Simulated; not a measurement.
# Gd4Co3: which magnetic order is lowest, part 2 of 2

Wanted: the moments of Gd4Co3 and the energy of each order that was tried.

Plane-wave spin-polarised DFT; first run at PBEsol with U = 6 eV on Gd f; each input names its own settings.

So far, largest site moment (μB): step 2 (order 1, typed as ferro +++++++++++++++++++++) 7.20; step 3 (run 2 (ferri ++−++−−−+++−+++−−−−++)) 7.15; step 4 (order 3, typed as ferri ++−+−−−+−++−++−−−−−−−) 7.12.

## 5. Start 4: ferri ++−−++−+++++−++++−+−−

Level of this step: PBEsol with U = 6 eV on Gd f; plane-wave spin-polarised DFT, collinear, default PAW files, self-consistent single point.

A self-consistent run from these starting moments shows which magnetic state they lead to.

File input.yaml:

```yaml
crystal:
  lattice:
    - [4.0785911984, 0.0, 0.0]
    - [-0.0030484851, 11.3270230434, 0.0]
    - [-0.0042234606, -5.6632033215, 9.8110791135]
  atoms:
    - { symbol: Gd, position: [0.749172, 0.135921, 0.619873], spin: 7.0 }
    - { symbol: Gd, position: [0.74959, 0.379255, 0.51602], spin: 7.0 }
    - { symbol: Gd, position: [0.749464, 0.483124, 0.862931], spin: -7.0 }
    - { symbol: Gd, position: [0.250828, 0.864079, 0.380127], spin: -7.0 }
    - { symbol: Gd, position: [0.25041, 0.620745, 0.48398], spin: 7.0 }
    - { symbol: Gd, position: [0.250536, 0.516876, 0.137069], spin: 7.0 }
    - { symbol: Gd, position: [0.750151, 0.758901, 0.775904], spin: -7.0 }
    - { symbol: Gd, position: [0.750556, 0.223557, 0.981287], spin: 7.0 }
    - { symbol: Gd, position: [0.750828, 0.016868, 0.242963], spin: 7.0 }
    - { symbol: Gd, position: [0.249849, 0.241099, 0.224096], spin: 7.0 }
    - { symbol: Gd, position: [0.249444, 0.776443, 0.018713], spin: 7.0 }
    - { symbol: Gd, position: [0.249172, 0.983132, 0.757037], spin: 7.0 }
    - { symbol: Co, position: [0.74627, 0.436355, 0.281734], spin: -2.0 }
    - { symbol: Co, position: [0.747143, 0.718464, 0.155303], spin: 2.0 }
    - { symbol: Co, position: [0.746887, 0.848141, 0.563997], spin: 2.0 }
    - { symbol: Co, position: [0.25373, 0.563645, 0.718266], spin: 2.0 }
    - { symbol: Co, position: [0.252857, 0.281536, 0.844697], spin: 2.0 }
    - { symbol: Co, position: [0.253113, 0.151859, 0.436003], spin: -2.0 }
    - { symbol: Co, position: [0.753293, 0.667363, 0.333934], spin: 2.0 }
    - { symbol: Co, position: [0.246707, 0.332637, 0.666066], spin: -2.0 }
    - { symbol: Co, position: [0.5, 0.0, 0.0], spin: -2.0 }
magnetization:
  spin_polarized: true
kpoints:
  mp_grid: { grid: [10, 4, 4] }
hamiltonian:
  xc: pbesol
  hubbard:
    sites: [{ species: Gd, l: f, u_eff: 6.0 }]
    projectors: ortho-atomic
scf:
  occupations: { method: fermi_dirac, width: 0.1 }
  lower_state_search: "off"
checkpoint:
  write: ground.run
  compress: false
  write_wavefunctions: false
  write_every: 100000
```

Launch:

```console
> dft run input.yaml --threads 32 --pin off --max-ram 92160MiB --backend cuda --events-out ev --progress --plain --runs-dir out --max-vram 78GiB
```

Numbers of over 12 decimals in the logs are rounded to 6 here.

The program printed:

```text
[...]
Crystal: 21 atoms, lattice volume = 453.255 Å³
Basis set: ecut = 420 eV, 8807 PW (Γ)
Bands: 283, of which v1, the nominal top of the filled ones, is band 185 counted from 1 (184 counted from 0)
Symmetry: 1 space group operations
[...]
k-points: 84 of 160 (time reversal used)
[...]
Free energy (F): -156572.796330 eV
[...]
Internal energy: -156572.164162 eV  (E = F + TS)
E sigma→0 (E₀):  -156572.480246 eV
Entropy (-TS):   -0.632168 eV (-30.103 meV/atom)
Fermi energy:    14.594210 eV
[...]
Occupation matrices written to <dir>
[key lines of the parts left out:]
SCF converged after 55 iterations
Magnetization: 41.9571 μB (205.4786 up, 163.5214 down)
```

Elapsed: 47 s, on 1 × NVIDIA GB200 with 32 threads of Arm Neoverse V2, shared host; peak memory 5.2 GiB.

The run ends ferrimagnetic, with moments up to 7.20 μB; some typed moments turned over, 16.4 meV an atom above the first run in free energy.

## 6. Run 5 (ferri +−−+−−+−+−−−−+−++−−++)

File input.yaml:

```yaml
crystal:
  lattice:
    - [4.0785911984, 0.0, 0.0]
    - [-0.0030484851, 11.3270230434, 0.0]
    - [-0.0042234606, -5.6632033215, 9.8110791135]
  atoms:
    - { symbol: Gd, position: [0.749172, 0.135921, 0.619873], spin: 7.0 }
    - { symbol: Gd, position: [0.74959, 0.379255, 0.51602], spin: -7.0 }
    - { symbol: Gd, position: [0.749464, 0.483124, 0.862931], spin: -7.0 }
    - { symbol: Gd, position: [0.250828, 0.864079, 0.380127], spin: 7.0 }
    - { symbol: Gd, position: [0.25041, 0.620745, 0.48398], spin: -7.0 }
    - { symbol: Gd, position: [0.250536, 0.516876, 0.137069], spin: -7.0 }
    - { symbol: Gd, position: [0.750151, 0.758901, 0.775904], spin: 7.0 }
    - { symbol: Gd, position: [0.750556, 0.223557, 0.981287], spin: -7.0 }
    - { symbol: Gd, position: [0.750828, 0.016868, 0.242963], spin: 7.0 }
    - { symbol: Gd, position: [0.249849, 0.241099, 0.224096], spin: -7.0 }
    - { symbol: Gd, position: [0.249444, 0.776443, 0.018713], spin: -7.0 }
    - { symbol: Gd, position: [0.249172, 0.983132, 0.757037], spin: -7.0 }
    - { symbol: Co, position: [0.74627, 0.436355, 0.281734], spin: -2.0 }
    - { symbol: Co, position: [0.747143, 0.718464, 0.155303], spin: 2.0 }
    - { symbol: Co, position: [0.746887, 0.848141, 0.563997], spin: -2.0 }
    - { symbol: Co, position: [0.25373, 0.563645, 0.718266], spin: 2.0 }
    - { symbol: Co, position: [0.252857, 0.281536, 0.844697], spin: 2.0 }
    - { symbol: Co, position: [0.253113, 0.151859, 0.436003], spin: -2.0 }
    - { symbol: Co, position: [0.753293, 0.667363, 0.333934], spin: -2.0 }
    - { symbol: Co, position: [0.246707, 0.332637, 0.666066], spin: 2.0 }
    - { symbol: Co, position: [0.5, 0.0, 0.0], spin: 2.0 }
magnetization:
  spin_polarized: true
kpoints:
  mp_grid: { grid: [10, 4, 4] }
hamiltonian:
  xc: pbesol
  hubbard:
    sites: [{ species: Gd, l: f, u_eff: 6.0 }]
    projectors: ortho-atomic
scf:
  occupations: { method: fermi_dirac, width: 0.1 }
  lower_state_search: "off"
checkpoint:
  write: ground.run
  compress: false
  write_wavefunctions: false
  write_every: 100000
```

The program printed:

```text
[...]
Crystal: 21 atoms, lattice volume = 453.255 Å³
Basis set: ecut = 420 eV, 8807 PW (Γ)
Bands: 283, of which v1, the nominal top of the filled ones, is band 185 counted from 1 (184 counted from 0)
Symmetry: 1 space group operations
[...]
k-points: 84 of 160 (time reversal used)
[...]
Free energy (F): -156572.741631 eV
[...]
Internal energy: -156572.106788 eV  (E = F + TS)
E sigma→0 (E₀):  -156572.424210 eV
Entropy (-TS):   -0.634843 eV (-30.231 meV/atom)
Fermi energy:    14.593522 eV
[...]
Occupation matrices written to <dir>
[key lines of the parts left out:]
SCF converged after 63 iterations
Magnetization: -27.8904 μB (170.5548 up, 198.4452 down)
```

It took 53 s on 1 × NVIDIA GB200 with 32 threads; peak memory 5.2 GiB; 13 min of CPU time.

The run ends ferrimagnetic, with moments up to 7.17 μB; some typed moments turned over, 19.0 meV an atom above the first run in free energy.

## 7. Energies of the orders

Lowest of the starts tried; no proof of the ground state; «order kept» is no where a typed moment turned over or fell under 0.15 μB. Ranking, by row:

```
                typed order        final state  order kept  energy over the lowest (meV an atom)  energy (meV a magnetic atom)  largest moment (μB)  net moment (μB a cell)  atoms
ferro +++++++++++++++++++++      ferrimagnetic          no                                     0                             0                  7.2                   84.68     21
ferri ++--++-+++++-++++-+--      ferrimagnetic          no                                 16.45                         16.45                7.195                   41.96     21
ferri +--+--+-+----+-++--++      ferrimagnetic          no                                 19.05                         19.05                7.175                  -27.89     21
ferri ++-++---+++-+++----++      ferrimagnetic          no                                 20.47                         20.47                7.154                   13.96     21
ferri ++-+---+-++-++-------  antiferromagnetic          no                                  24.9                          24.9                 7.12                  -0.017     21
```

## 8. What came out

```
lowest state found                : ferrimagnetic (typed ferro +++++++++++++++++++++)
largest site moment in that state : 7.20 μB
net moment a cell in that state   : 84.7 μB
next state                        : ferrimagnetic, 16.4 meV a magnetic atom higher
```

Of the runs that finished, the ferrimagnetic state from the start «ferro +++++++++++++++++++++» lies lowest, with moments up to 7.20 μB, 16 meV a magnetic atom below the next, another ferrimagnetic state.

What this leaves open: Only free energies at a smearing of 0.1 eV are compared; with states at the Fermi level the differences shift at zero width. Only 5 distinct end states were reached, which is no proof of the ground state: further patterns and wavevectors are not in the ranking. The cell is a computed entry of a database, at its computed volume; whether it is the phase that this substance takes at low temperature was not checked, so the results belong to this structure alone. The program's own search for lower states was off in the run that this rests on. The 4f shell is half filled, so it carries no orbital moment to first order.

[Logs and program files are shortened in this print: banners, set-up blocks, solver, clock and traceback lines can be left out without a mark of their own.]

[Logs are printed without paths, hosts, clocks, repeated set-up lines and the standing remarks that a program may print on its own settings, such as how far it seeks lower states.]

[Hosts, paths, dates, database ids (printed as entryN), source tags and the programs' standing remarks are cut or masked in the printed files.]

[Where a cell is said to come from a database of computed structures, the database is the Materials Project.]
